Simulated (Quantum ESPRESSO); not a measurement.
# LiVS2: magnetocrystalline anisotropy

Which axis do the moments of LiVS2 prefer, and by how much?

Method: PBEsol; plane waves with PseudoDojo 0.4.1 SR PBEsol standard potentials, then spin–orbit coupling on the fully relativistic files of the same set, in Quantum ESPRESSO 7.5.

This is a report of a sequence of runs, with most program output left out.

### Step 1. Set-up

The structure is trigonal, space group P-3m1 (No. 164). Conventional cell: a = 3.380 Å, b = 3.380 Å, c = 6.138 Å, α = 90.00°, β = 90.00°, γ = 120.00°. Nearest to Li lie 6 S at 2.54 Å. Nearest to V lie 6 S at 2.43 Å. S has 3 V at 2.43 Å and 3 Li at 2.54 Å nearest. Farther neighbours and most contacts between anions are not listed.

The cell comes from the Crystallography Open Database.

### Step 2. Collinear run on scalar-relativistic files

pw.in

```
&CONTROL
  calculation = 'scf'
  prefix = 'pwscf'
  outdir = './tmp'
  pseudo_dir = './pseudo'
  disk_io = 'low'
/
&SYSTEM
  ibrav = 0
  celldm(1) = 8
  nat = 4
  ntyp = 3
  ecutwfc = 84
  nbnd = 23
  occupations = 'smearing'
  smearing = 'fd'
  degauss = 0.00734986
  nspin = 2
  starting_magnetization(1) = 0
  starting_magnetization(2) = 0.1538
  starting_magnetization(3) = 0
/
&ELECTRONS
  conv_thr = 8d-11
  electron_maxstep = 150
  mixing_beta = 0.3
/
ATOMIC_SPECIES
Li      6.9400 Li.upf
V      50.9415 V.upf
S      32.0600 S.upf
CELL_PARAMETERS alat
   0.7984801523841    0.0000000000000    0.0000000000000
  -0.3992400761920    0.6915040963793    0.0000000000000
   0.0000000000000    0.0000000000000    1.4499159906957
ATOMIC_POSITIONS crystal
Li      0.0000000000    0.0000000000    0.5000000000
V       0.0000000000    0.0000000000    0.0000000000
S       0.3333333333    0.6666666667    0.2350000000
S       0.6666666667    0.3333333333    0.7650000000
K_POINTS automatic
8 8 4 0 0 0
```

The run is started by

```bash
$ OMP_NUM_THREADS=1 mpirun -n 4 pw.x -nk 4 -in pw.in > pw.out
```

It took 34 s on 4 MPI ranks of Intel Xeon 6975P-C (Granite Rapids), shared host; peak memory 0.52 GiB; 2.3 min of CPU time.

Spin moment in the atom's sphere by atom:

| atom | spin moment in the atom's sphere (μB) |
| --- | --- |
| Li1 | 0.01 |
| V2 | 1.47 |
| S3 | -0.01 |
| S4 | -0.01 |

Read from the output:

```
smearing term TS       : 0.1078 eV
magnetization          : 1.759 μB
absolute magnetization : 1.88 μB
final state            : ferromagnetic
```

### Step 3. One pass along [001] on 5×5×2

Each pass runs in a folder of its own that holds a copy of a collinear save from that input. The collinear spin density is turned to the axis, and its potential is diagonalised once with spin–orbit coupling on fully relativistic PseudoDojo files; the sums over occupied states, with the smearing term, are then compared.

pass.in

```
&CONTROL
  calculation = 'nscf'
  prefix = 'pwscf'
  outdir = './tmp'
  pseudo_dir = './pseudo_fr'
  disk_io = 'nowf'
/
&SYSTEM
  ibrav = 0
  celldm(1) = 8
  nat = 4
  ntyp = 3
  ecutwfc = 84
  nbnd = 44
  occupations = 'smearing'
  smearing = 'fd'
  degauss = 0.00734986
  noncolin = .true.
  lspinorb = .true.
  lforcet = .true.
  starting_magnetization(1) = 0
  angle1(1) = 0
  angle2(1) = 0
  starting_magnetization(2) = 0.1538
  angle1(2) = 0
  angle2(2) = 0
  starting_magnetization(3) = 0
  angle1(3) = 0
  angle2(3) = 0
/
&ELECTRONS
  conv_thr = 8d-11
  electron_maxstep = 150
  mixing_beta = 0.3
  startingpot = 'file'
  startingwfc = 'random'
  diago_thr_init = 1d-09
  diago_full_acc = .true.
/
ATOMIC_SPECIES
Li      6.9400 Li.upf
V      50.9415 V.upf
S      32.0600 S.upf
CELL_PARAMETERS alat
   0.7984801523841    0.0000000000000    0.0000000000000
  -0.3992400761920    0.6915040963793    0.0000000000000
   0.0000000000000    0.0000000000000    1.4499159906957
ATOMIC_POSITIONS crystal
Li      0.0000000000    0.0000000000    0.5000000000
V       0.0000000000    0.0000000000    0.0000000000
S       0.3333333333    0.6666666667    0.2350000000
S       0.6666666667    0.3333333333    0.7650000000
K_POINTS automatic
5 5 2 0 0 0
```

The run is started by

```bash
$ OMP_NUM_THREADS=1 mpirun -n 4 pw.x -nk 4 -in pass.in > pass.out
```

Wall time 17 s (4 MPI ranks); peak memory 0.49 GiB.

### Step 4. One pass along [100] on 5×5×2

Changes to pass.in since step 3:

```diff
@@ -21,9 +21,9 @@
   starting_magnetization(1) = 0
-  angle1(1) = 0
+  angle1(1) = 90
   angle2(1) = 0
   starting_magnetization(2) = 0.1538
-  angle1(2) = 0
+  angle1(2) = 90
   angle2(2) = 0
   starting_magnetization(3) = 0
-  angle1(3) = 0
+  angle1(3) = 90
   angle2(3) = 0
```

Wall time 29 s (4 MPI ranks); peak memory 0.5 GiB.

### Step 5. One pass along [210] on 5×5×2

Changes to pass.in since step 4:

```diff
@@ -22,9 +22,9 @@
   angle1(1) = 90
-  angle2(1) = 0
+  angle2(1) = 30
   starting_magnetization(2) = 0.1538
   angle1(2) = 90
-  angle2(2) = 0
+  angle2(2) = 30
   starting_magnetization(3) = 0
   angle1(3) = 90
-  angle2(3) = 0
+  angle2(3) = 30
 /
```

Elapsed: 29 s, on 4 MPI ranks; peak memory 0.5 GiB.

### Step 6. One pass along [001] on 8×8×4

Changes to pass.in since step 5:

```diff
@@ -21,10 +21,10 @@
   starting_magnetization(1) = 0
-  angle1(1) = 90
-  angle2(1) = 30
+  angle1(1) = 0
+  angle2(1) = 0
   starting_magnetization(2) = 0.1538
-  angle1(2) = 90
-  angle2(2) = 30
+  angle1(2) = 0
+  angle2(2) = 0
   starting_magnetization(3) = 0
-  angle1(3) = 90
-  angle2(3) = 30
+  angle1(3) = 0
+  angle2(3) = 0
 /
@@ -53,2 +53,2 @@
 K_POINTS automatic
-5 5 2 0 0 0
+8 8 4 0 0 0
```

Run time: 55 s. Hardware: 4 MPI ranks; peak memory 0.5 GiB.

### Step 7. One pass along [100] on 8×8×4

Changes to pass.in since step 6:

```diff
@@ -21,9 +21,9 @@
   starting_magnetization(1) = 0
-  angle1(1) = 0
+  angle1(1) = 90
   angle2(1) = 0
   starting_magnetization(2) = 0.1538
-  angle1(2) = 0
+  angle1(2) = 90
   angle2(2) = 0
   starting_magnetization(3) = 0
-  angle1(3) = 0
+  angle1(3) = 90
   angle2(3) = 0
```

Wall time 2 min (4 MPI ranks); peak memory 0.5 GiB; 7.9 min of CPU time.

### Step 8. One pass along [210] on 8×8×4

Changes to pass.in since step 7:

```diff
@@ -22,9 +22,9 @@
   angle1(1) = 90
-  angle2(1) = 0
+  angle2(1) = 30
   starting_magnetization(2) = 0.1538
   angle1(2) = 90
-  angle2(2) = 0
+  angle2(2) = 30
   starting_magnetization(3) = 0
   angle1(3) = 90
-  angle2(3) = 0
+  angle2(3) = 30
 /
```

The job ended after 1.9 min (4 MPI ranks; peak memory 0.5 GiB; 7.7 min of CPU time).

### Step 9. One pass along [001] on 12×12×6

Changes to pass.in since step 8:

```diff
@@ -21,10 +21,10 @@
   starting_magnetization(1) = 0
-  angle1(1) = 90
-  angle2(1) = 30
+  angle1(1) = 0
+  angle2(1) = 0
   starting_magnetization(2) = 0.1538
-  angle1(2) = 90
-  angle2(2) = 30
+  angle1(2) = 0
+  angle2(2) = 0
   starting_magnetization(3) = 0
-  angle1(3) = 90
-  angle2(3) = 30
+  angle1(3) = 0
+  angle2(3) = 0
 /
@@ -53,2 +53,2 @@
 K_POINTS automatic
-8 8 4 0 0 0
+12 12 6 0 0 0
```

Elapsed: 2.5 min, on 4 MPI ranks; peak memory 0.5 GiB; 9.8 min of CPU time.

### Step 10. One pass along [100] on 12×12×6

Changes to pass.in since step 9:

```diff
@@ -21,9 +21,9 @@
   starting_magnetization(1) = 0
-  angle1(1) = 0
+  angle1(1) = 90
   angle2(1) = 0
   starting_magnetization(2) = 0.1538
-  angle1(2) = 0
+  angle1(2) = 90
   angle2(2) = 0
   starting_magnetization(3) = 0
-  angle1(3) = 0
+  angle1(3) = 90
   angle2(3) = 0
```

The job ended after 5.9 min (4 MPI ranks; peak memory 0.5 GiB; 23 min of CPU time).

### Step 11. One pass along [210] on 12×12×6

Changes to pass.in since step 10:

```diff
@@ -22,9 +22,9 @@
   angle1(1) = 90
-  angle2(1) = 0
+  angle2(1) = 30
   starting_magnetization(2) = 0.1538
   angle1(2) = 90
-  angle2(2) = 0
+  angle2(2) = 30
   starting_magnetization(3) = 0
   angle1(3) = 90
-  angle2(3) = 0
+  angle2(3) = 30
 /
```

Elapsed: 6 min, on 4 MPI ranks; peak memory 0.5 GiB; 24 min of CPU time.

### Step 12. The smearing term

The sum of energies times occupations is what pw.x prints as eband (for fewer than 100 k points). With Fermi–Dirac smearing the quantity to compare holds −TS as well, computed here from the energies and weights in the run's XML file (meV a cell, from the first axis, mesh 12×12×6):

| axis | plain sum | −TS | free energy |
| --- | --- | --- | --- |
| [001] | 0.0000 | 0.0000 | 0.0000 |
| [100] | 0.2883 | -0.1108 | 0.1775 |
| [210] | 0.2883 | -0.1108 | 0.1775 |

### Step 13. Side by side

A pass yields neither state nor moment: for the force theorem these columns are the collinear run's. Anisotropy, by row:

| way | mesh | axis | state | energy less the first axis' (meV a primitive cell) | largest spin moment (μB) | CPU time (s) |
| --- | --- | --- | --- | --- | --- | --- |
| force theorem | 5x5x2 | [001] | ferromagnetic | 0 | 1.467 | 67.69 |
| force theorem | 5x5x2 | [100] | ferromagnetic | 0.1882 | 1.467 | 113.3 |
| force theorem | 5x5x2 | [210] | ferromagnetic | 0.1882 | 1.467 | 113.1 |
| force theorem | 8x8x4 | [001] | ferromagnetic | 0 | 1.467 | 217.6 |
| force theorem | 8x8x4 | [100] | ferromagnetic | 0.1801 | 1.467 | 473.7 |
| force theorem | 8x8x4 | [210] | ferromagnetic | 0.1801 | 1.467 | 462 |
| force theorem | 12x12x6 | [001] | ferromagnetic | 0 | 1.467 | 587.9 |
| force theorem | 12x12x6 | [100] | ferromagnetic | 0.1775 | 1.467 | 1406 |
| force theorem | 12x12x6 | [210] | ferromagnetic | 0.1775 | 1.467 | 1429 |

### Step 14. Results

| Property | Result |
| --- | --- |
| state | ferromagnetic |
| largest spin moment | 1.47 μB |
| easy axis of those tried, on this mesh | [001] |
| energy along [100] less [001] (force theorem) | 0.177 meV a primitive cell, 0.47 MJ/m³ |

What this shows: On 12×12×6, leaving out the smearing term would shift a difference by 0.11 meV, against 0.18 meV for the largest. On this mesh the moments prefer [001] among the axes tried. By the force theorem the difference for the second axis goes 0.19 meV on 5×5×2, 0.18 meV on 8×8×4 and 0.18 meV on 12×12×6, settled within a tenth between the last two meshes. Shape anisotropy is not included. The moments were started parallel in the primitive cell; if the crystal orders otherwise, its anisotropy is another. Energies are free energies at an electronic temperature of 1160 K, which lowers moments and differences where the moments are itinerant. No Hubbard term acts here. In such compounds local and semilocal functionals without one often delocalise the d electrons, and can shrink or lose moments and miss the size, sign and order of the couplings.

[Logs and program files are shortened in this print: banners, set-up blocks, solver, clock and traceback lines can be left out without a mark of their own.]

[Logs are printed without paths, hosts, clocks, repeated set-up lines and the standing remarks that a program may print on its own settings, such as how far it seeks lower states.]

[Hosts, paths, dates, database ids (printed as entryN), source tags and the programs' standing remarks are cut or masked in the printed files.]

[Where a cell is said to come from a database of computed structures, the database is the Materials Project.]
